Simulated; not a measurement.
**H_Cl in NaCl (Fm-3m), charge 0**

Wanted: the geometry of H_Cl at charge 0 in NaCl (Fm-3m), and the states that it brings. We take a cell of 54 host atoms with 1 Cl taken out and 1 H put in.

Calculated with an electronic-structure code; plane-wave PAW DFT, PBEsol; relaxation and single points of a defect supercell.

### 1. The structure

The cell holds 54 atoms: 27 Na, 26 Cl and 1 H. Its edges and angles: a = 11.883 Å, b = 11.883 Å, c = 11.883 Å, α = 60.0°, β = 60.0°, γ = 60.0°. It derives from NaCl (space group Fm-3m). Nearest the centre at fractional (0.500, 0.500, 0.500): H28 at 0.00 Å, Na51 at 2.80 Å, Na47 at 2.80 Å, Na35 at 2.80 Å, Na45 at 2.80 Å, Na29 at 2.80 Å, Na33 at 2.80 Å, Cl10 at 3.96 Å.

As a file:

```xyz
54
Lattice="0.0000 8.4029 8.4029 8.4029 0.0000 8.4029 8.4029 8.4029 0.0000" Properties=species:S:1:pos:R:3 pbc="T T T"
Na    0.0000    0.0000    0.0000
Cl    2.8010    2.8010    2.8010
Na    2.8010    2.8010    0.0000
Cl    5.6019    5.6019    2.8010
Na    5.6019    5.6019    0.0000
Cl    8.4029    8.4029    2.8010
Na    2.8010    0.0000    2.8010
Cl    5.6019    2.8010    5.6019
Na    5.6019    2.8010    2.8010
Cl    8.4029    5.6019    5.6019
Na    8.4029    5.6019    2.8010
Cl   11.2038    8.4029    5.6019
Na    5.6019    0.0000    5.6019
Cl    8.4029    2.8010    8.4029
Na    8.4029    2.8010    5.6019
Cl   11.2038    5.6019    8.4029
Na   11.2038    5.6019    5.6019
Cl   14.0048    8.4029    8.4029
Na    0.0000    2.8010    2.8010
Cl    2.8010    5.6019    5.6019
Na    2.8010    5.6019    2.8010
Cl    5.6019    8.4029    5.6019
Na    5.6019    8.4029    2.8010
Cl    8.4029   11.2038    5.6019
Na    2.8010    2.8010    5.6019
Cl    5.6019    5.6019    8.4029
Na    5.6019    5.6019    5.6019
H     8.4029    8.4029    8.4029
Na    8.4029    8.4029    5.6019
Cl   11.2038   11.2038    8.4029
Na    5.6019    2.8010    8.4029
Cl    8.4029    5.6019   11.2038
Na    8.4029    5.6019    8.4029
Cl   11.2038    8.4029   11.2038
Na   11.2038    8.4029    8.4029
Cl   14.0048   11.2038   11.2038
Na    0.0000    5.6019    5.6019
Cl    2.8010    8.4029    8.4029
Na    2.8010    8.4029    5.6019
Cl    5.6019   11.2038    8.4029
Na    5.6019   11.2038    5.6019
Cl    8.4029   14.0048    8.4029
Na    2.8010    5.6019    8.4029
Cl    5.6019    8.4029   11.2038
Na    5.6019    8.4029    8.4029
Cl    8.4029   11.2038   11.2038
Na    8.4029   11.2038    8.4029
Cl   11.2038   14.0048   11.2038
Na    5.6019    5.6019   11.2038
Cl    8.4029    8.4029   14.0048
Na    8.4029    8.4029   11.2038
Cl   11.2038   11.2038   14.0048
Na   11.2038   11.2038   11.2038
Cl   14.0048   14.0048   14.0048
```

Screening for the image-charge correction: ε∞ = 2.56, ε0 = 6.02, from a response run on this crystal (DFPT, PBEsol) at that run's own cell.

The cell's shortest repeat is 11.9 Å.

### 2. Relaxation, PBEsol

Each atom starts 0.05 Å or so off its site in a random direction: a symmetric start keeps its symmetry, and would miss off-centre moves and Jahn–Teller distortions. Forces are taken at one point at (¼, ¼, ¼).

The input, q0.relax/input.yaml:

```yaml
crystal:
  lattice:
    - [0.0, 2.80096063, 2.80096063]
    - [2.80096063, 0.0, 2.80096063]
    - [2.80096063, 2.80096063, 0.0]
  atoms:
    - { symbol: Na, position: [0.0, 0.0, 0.0] }
    - { symbol: Cl, position: [0.5, 0.5, 0.5] }
  supercell: [3, 3, 3]
  defects: [{ substitution: { at: 27, symbol: H } }]
basis:
  ecutwfc: 420
  xc_grid: 2
hamiltonian:
  xc: pbesol
  pseudopotentials: { kind: paw, paw: { folder: soft_1 }, xc_functional: pbe }
kpoints:
  mp_grid: { grid: [1, 1, 1], shift: [0.25, 0.25, 0.25] }
scf:
  occupations: { method: fixed }
  max_iter: 60
output:
  forces: true
  charged_corrections: { epsilon: 2.56, static_epsilon: 6.02 }
relax:
  f_tol: 0.02
  max_steps: 80
  random_displacement: { amplitude: 0.05, seed: 4405 }
checkpoint:
  write: "../q0.relax.run"
  compress: false
  write_wavefunctions: true
  write_every: 100000
```

Started as:

```console
> dft run input.yaml --threads 4 --pin off --max-ram 7536MiB --backend cpu --events-out ev --progress --plain --runs-dir out
```

Numbers of over 12 decimals in the logs are rounded to 6 here.

The log of the run:

```text
[... repeated set-up lines and file paths are left out, and long positions are rounded to six places ...]
Engine: dft, aarch64-unknown-linux-gnu
Pseudopotentials: kind: paw
Pseudopotential: Na, paw, valence charge 9, recommended cutoff 420 eV (normal), soft_1/Na.paw
Pseudopotential: Cl, paw, valence charge 7, recommended cutoff 420 eV (normal), soft_1/Cl.paw
Pseudopotential: H, paw, valence charge 1, recommended cutoff 420 eV (normal), soft_1/H.paw
Functional definition: PBEsol
  exchange = pbesol_x
  correlation = pbesol_c
Crystal: 54 atoms, lattice volume = 1186.628 Å³
Basis set: ecut = 420 eV, 23289 PW (Γ), exchange–correlation on 160×160×160 points (8 copies of the dense FFT grid, shifted against one another)
Bands: 267, of which v1, the nominal top of the filled ones, is band 213 counted from 1 (212 counted from 0)
Symmetry: 1 space group operations
k-points: 1
Non-local potential: Na, projectors of the file, l = 0: 3, l = 1: 2, l = 2: 1
Non-local potential: Cl, projectors of the file, l = 0: 2, l = 1: 2, l = 2: 1
Non-local potential: H, projectors of the file, l = 0: 2, l = 1: 1
PAW form: soft (Blöchl's): semilocal exchange-correlation on the pseudo side does not see the compensation charge
PAW frozen core: Na, regenerated for the run's functional, and the local potential with it (the file was generated under x = pbe(κ = 0.804, μ = 0.219515), c = pbe(β = 0.066725))
PAW frozen core: Cl, regenerated for the run's functional, and the local potential with it (the file was generated under x = pbe(κ = 0.804, μ = 0.219515), c = pbe(β = 0.066725))
PAW one-centre angular grid: Na, 110 points (default); XC on 64 Gauss nodes
PAW one-centre angular grid: Cl, 110 points (default); XC on 64 Gauss nodes
PAW one-centre angular grid: H, 110 points (default); XC on 64 Gauss nodes
Initial density: superposition of atomic densities (chi_scale 0.1, normalization cell, long waves kept (reshape's long-wave potential 0.26 eV rms))
Initial wavefunctions: pseudopotential atomic-orbital guess
Functional: x = pbesol(κ = 0.804, μ = 0.123457), c = pbesol(β = 0.046)
SCF iter   1: F=—  HF=-67566.402860 eV  |F-HF|=—  |Δ(HF+E_count)|=         —  Δρ=7.38e-2  dr2=5.80e1  ethr=3.10e-3  ⟨swp⟩=5.0  Hψ=729  notcnv=0  defer=50
preconditioner: auto → Resta (q_TF=auto, 2.300 Å⁻¹)  ε∞=2.9  [insulator: Δε(μ)=3.965 eV  Ē_g=11.274 eV  n_scr=258 (ndim 8)  ℏωp=15.6 eV  f_vac=0.000  ε∞_Penn≈2.9]
SCF iter   2: F=—  HF=-67542.297226 eV  |F-HF|=—  |Δ(HF+E_count)|=    2.41e1  Δρ=2.32e-2  dr2=8.46e0  ethr=3.10e-3  ⟨swp⟩=3.0  Hψ=505  notcnv=0  defer=50
SCF iter   3: F=—  HF=-67538.920312 eV  |F-HF|=—  |Δ(HF+E_count)|=    3.38e0  Δρ=7.33e-3  dr2=9.13e-1  ethr=1.99e-3  ⟨swp⟩=4.0  Hψ=476  notcnv=0  defer=52
SCF iter   4: F=—  HF=-67538.658518 eV  |F-HF|=—  |Δ(HF+E_count)|=   2.62e-1  Δρ=1.13e-3  dr2=2.07e-2  ethr=2.14e-4  ⟨swp⟩=5.0  Hψ=501  notcnv=0  defer=52
SCF iter   5: F=—  HF=-67538.670446 eV  |F-HF|=—  |Δ(HF+E_count)|=   1.19e-2  Δρ=5.35e-4  dr2=2.20e-3  ethr=4.87e-6  ⟨swp⟩=3.0  Hψ=406  notcnv=0  defer=52
SCF iter   6: F=—  HF=-67538.671730 eV  |F-HF|=—  |Δ(HF+E_count)|=   1.28e-3  Δρ=8.53e-5  dr2=9.11e-5  ethr=5.17e-7  ⟨swp⟩=2.0  Hψ=482  notcnv=0  defer=52
SCF iter   7: F=—  HF=-67538.671887 eV  |F-HF|=—  |Δ(HF+E_count)|=   1.56e-4  Δρ=2.12e-5  dr2=6.48e-6  ethr=2.35e-9  ⟨swp⟩=5.0  Hψ=881  notcnv=0
SCF iter   8: F=-67538.671892 eV  HF=-67538.671893 eV  |F-HF|=7.65e-8  |Δ(HF+E_count)|=   5.95e-6  Δρ=6.71e-6  dr2=5.93e-7  ethr=1.52e-9  ⟨swp⟩=3.0  Hψ=843  notcnv=0
SCF 1 converged in 8 iterations: F = -67538.671892 eV  dr2 = 5.93e-7
  greatest PAW one-centre occupation: 0.999 electrons in one spin orbital (limit 2), on the Na atom at site 2 (counted from 0), in its partial waves of l = 0
relax step   1: F+E_penalty+E_count = -67538.67189246 eV  Δ(F+E_penalty+E_count) = +0.000e0 eV  max|allowed force component| = 2.275e-1 eV/Å  Δτ_max = 0.0000 Å  (8 SCF iters, dr2 threshold 1.00e-5 eV, accepted)
[... the SCF cycles and remarks between the steps are left out from here to the last step ...]
relax step   2: F+E_penalty+E_count = -67538.85678703 eV  Δ(F+E_penalty+E_count) = -1.849e-1 eV  max|allowed force component| = 1.076e-1 eV/Å  Δτ_max = 0.1428 Å  (6 SCF iters, dr2 threshold 3.23e-6 eV, accepted)
relax step   3: F+E_penalty+E_count = -67538.89145985 eV  Δ(F+E_penalty+E_count) = -3.467e-2 eV  max|allowed force component| = 7.801e-3 eV/Å  Δτ_max = 0.0597 Å  (7 SCF iters, dr2 threshold 7.23e-7 eV, accepted)
iter 1 solved again at ethr=3.81e-11 eV; its pass at ethr=3.10e-3 eV (dr2=1.62e-7 eV) is discarded
SCF iter   1: F=—  HF=-67538.891417 eV  |F-HF|=—  |Δ(HF+E_count)|=         —  Δρ=2.98e-6  dr2=1.62e-7  ethr=3.81e-11  ⟨swp⟩=1.0  Hψ=707  notcnv=0  defer=50
SCF iter   2: F=-67538.891460 eV  HF=-67538.891460 eV  |F-HF|=2.30e-9  |Δ(HF+E_count)|=   4.25e-5  Δρ=1.30e-6  dr2=2.80e-8  ethr=2.35e-11  ⟨swp⟩=3.0  Hψ=992  notcnv=0
SCF 4 converged in 2 iterations: F = -67538.891460 eV  dr2 = 2.80e-8
relax step   4: F+E_penalty+E_count = -67538.89145990 eV  Δ(F+E_penalty+E_count) = -5.341e-8 eV  max|allowed force component| = 7.773e-3 eV/Å  Δτ_max = 0.0000 Å  (2 SCF iters, accepted)
NSCF: frozen V_eff on 1 k-points
the search or the solves at the SCF's close seem to have found levels that the self-consistency loop had missed (the run counts 1). By its estimate they hold under 1e-12 electrons; where the run keeps them, the occupations were computed again with them
SCF converged after 2 iterations
Free energy (F): -67538.891460 eV
Harris-Foulkes:  -67538.891460 eV  (|F-HF|=2.30e-9)
Internal energy: -67538.891460 eV  (E = F + TS)
E sigma→0 (E₀):  -67538.891460 eV
Fermi energy:    2.217560 eV
--- Per-component energies (eV) ---
  E_band       = -6314.795478
  E_kinetic    = 7059.353387
  E_local      = -45131.144115  (includes V_loc(G=0)·N_el)
  E_nonlocal   = 8349.036779
  E_hartree    = 15225.268309
  E_xc         = -3774.848142
  E_vxc        = -4322.117887  (∫ρ·V_xc dr)
  E_paw        = -24338.451988  (= ΣΔE_a)
  E_vpaw       = -2720.465403  (= ΣTr[D̂ρ^β])
  E_aug_tail   = 0.002705  (compensation charges beyond the density's cutoff)
  E_ewald      = -24931.624364
  E_core_change = 3.515970  (= ΣΔE_core)
  E_smearing   = -0.000000  (= −TS)
  E_closure    = -0.000000  (closes the sum)
  Σ components = -67538.891460   (vs F -67538.891460, Δ=0.00e0)
--- Forces (eV/Å), atoms counted from 1 ---
  atom   1  Na     0.00407458    -0.00273314     0.00311708
  atom   2  Cl     0.00492323     0.00140916     0.00231638
  [... 9 atoms left out ...]
  atom  12  Cl     0.00514493    -0.00054650    -0.00260260
  [... 15 atoms left out ...]
  atom  28  H     -0.00086165    -0.00178133    -0.00218669
  atom  29  Na     0.00055804     0.00027866     0.00287951
  atom  30  Cl     0.00252927     0.00133365     0.00274290
  [... 1 atom left out ...]
  atom  32  Cl    -0.00285178    -0.00524586     0.00473737
  atom  33  Na    -0.00119389     0.00092429     0.00005355
  [... 1 atom left out ...]
  atom  35  Na    -0.00289683    -0.00306589     0.00254896
  [... 9 atoms left out ...]
  atom  45  Na     0.00360879    -0.00235951     0.00011703
  [... 1 atom left out ...]
  atom  47  Na     0.00056054    -0.00720535     0.00016506
  [... 3 atoms left out ...]
  atom  51  Na     0.00068467     0.00312514    -0.00482589
  [... 3 atoms left out ...]
  max |Σ_I F_I| component: 5.97e-5 eV/Å
--- Band table (eV) ---
  k-point 0: bands = ["-47.6098", "-47.6090", "-47.6088", "-47.6086", [... 259 left out ...] "10.8076", "10.8834", "10.8963", "10.8972"]
--- Relaxed structure (4 steps of the walk, 4 accepted, 0 SCFs on fresh bases) ---
  F+E_penalty+E_count = -67538.89145990 eV   max|allowed force component| = 7.773e-3 eV/Å
  atoms:
    - { symbol: Na, position: [-0.000189, -0.000419, 0.000232] }
    - { symbol: Cl, position: [0.166509, 0.166712, 0.166855] }
    [... 9 atoms left out ...]
    - { symbol: Cl, position: [0.168025, 0.499961, 0.831696] }
    [... 15 atoms left out ...]
    - { symbol: H, position: [0.499783, 0.500265, 0.500158] }
    - { symbol: Na, position: [0.340037, 0.340228, 0.659808] }
    - { symbol: Cl, position: [0.499607, 0.499801, 0.832010] }
    [... 1 atom left out ...]
    - { symbol: Cl, position: [0.499577, 0.831536, 0.168711] }
    - { symbol: Na, position: [0.340131, 0.659364, 0.340819] }
    [... 1 atom left out ...]
    - { symbol: Na, position: [0.340264, 0.659327, 0.659834] }
    [... 9 atoms left out ...]
    - { symbol: Na, position: [0.659598, 0.340042, 0.340329] }
    [... 1 atom left out ...]
    - { symbol: Na, position: [0.659746, 0.339950, 0.660120] }
    [... 3 atoms left out ...]
    - { symbol: Na, position: [0.659351, 0.659507, 0.340504] }
    [... 3 atoms left out ...]
```

The job ended after 45 s (4 threads of Arm Neoverse V2, shared host; peak memory 1.9 GiB).

Relaxation path:

| step | energy less that of the first step (eV) | largest force component (eV/Å) |
| --- | --- | --- |
| 1 | 0.0000 | 0.2275 |
| 2 | -0.1849 | 0.1076 |
| 3 | -0.2196 | 0.0078 |
| 4 | -0.2196 | 0.0078 |

The atoms that moved most (Å, from the sites as typed, ahead of the random displacement, the mean shift of all atoms taken out):

| atom | dx | dy | dz | length |
| --- | --- | --- | --- | --- |
| Na33 | 0.001 | 0.121 | -0.001 | 0.121 |
| Na35 | -0.120 | 0.002 | 0.000 | 0.120 |
| Na51 | -0.001 | 0.000 | -0.119 | 0.119 |
| Na29 | -0.001 | 0.000 | 0.117 | 0.117 |
| Na45 | 0.114 | 0.000 | 0.000 | 0.114 |
| Na47 | 0.000 | -0.112 | 0.001 | 0.112 |
| Cl50 | -0.001 | -0.001 | -0.022 | 0.022 |
| Cl32 | 0.001 | 0.015 | -0.016 | 0.021 |

The largest force component ends at 0.0078 eV/Å, within the tolerance of 0.02 eV/Å. The energy fell by 0.22 eV, counted from the randomly displaced start.

Neighbours of H28 at the end:

| atom | distance (Å) |
| --- | --- |
| Na35 | 2.678 |
| Na51 | 2.679 |
| Na33 | 2.680 |
| Na29 | 2.687 |
| Na47 | 2.688 |
| Na45 | 2.689 |
| Cl32 | 3.938 |
| Cl34 | 3.938 |
| Cl30 | 3.940 |
| Cl16 | 3.940 |
| Cl46 | 3.940 |
| Cl12 | 3.941 |
| Cl44 | 3.942 |
| Cl40 | 3.942 |
| Cl24 | 3.943 |
| Cl26 | 3.943 |

(Part 1 of 2 ends here.)

[Logs are printed without paths, hosts, clocks, repeated set-up lines and the standing remarks that a program may print on its own settings, such as how far it seeks lower states.]

[Hosts, paths, dates, database ids (printed as entryN), source tags and the programs' standing remarks are cut or masked in the printed files.]

[A defect's name tells the site on which it was built; relaxed atoms can leave that site.]

[For some hosts the program warned that the k-mesh of the response run may be too coarse for force constants and the static dielectric constant; such warnings are not shown here.]
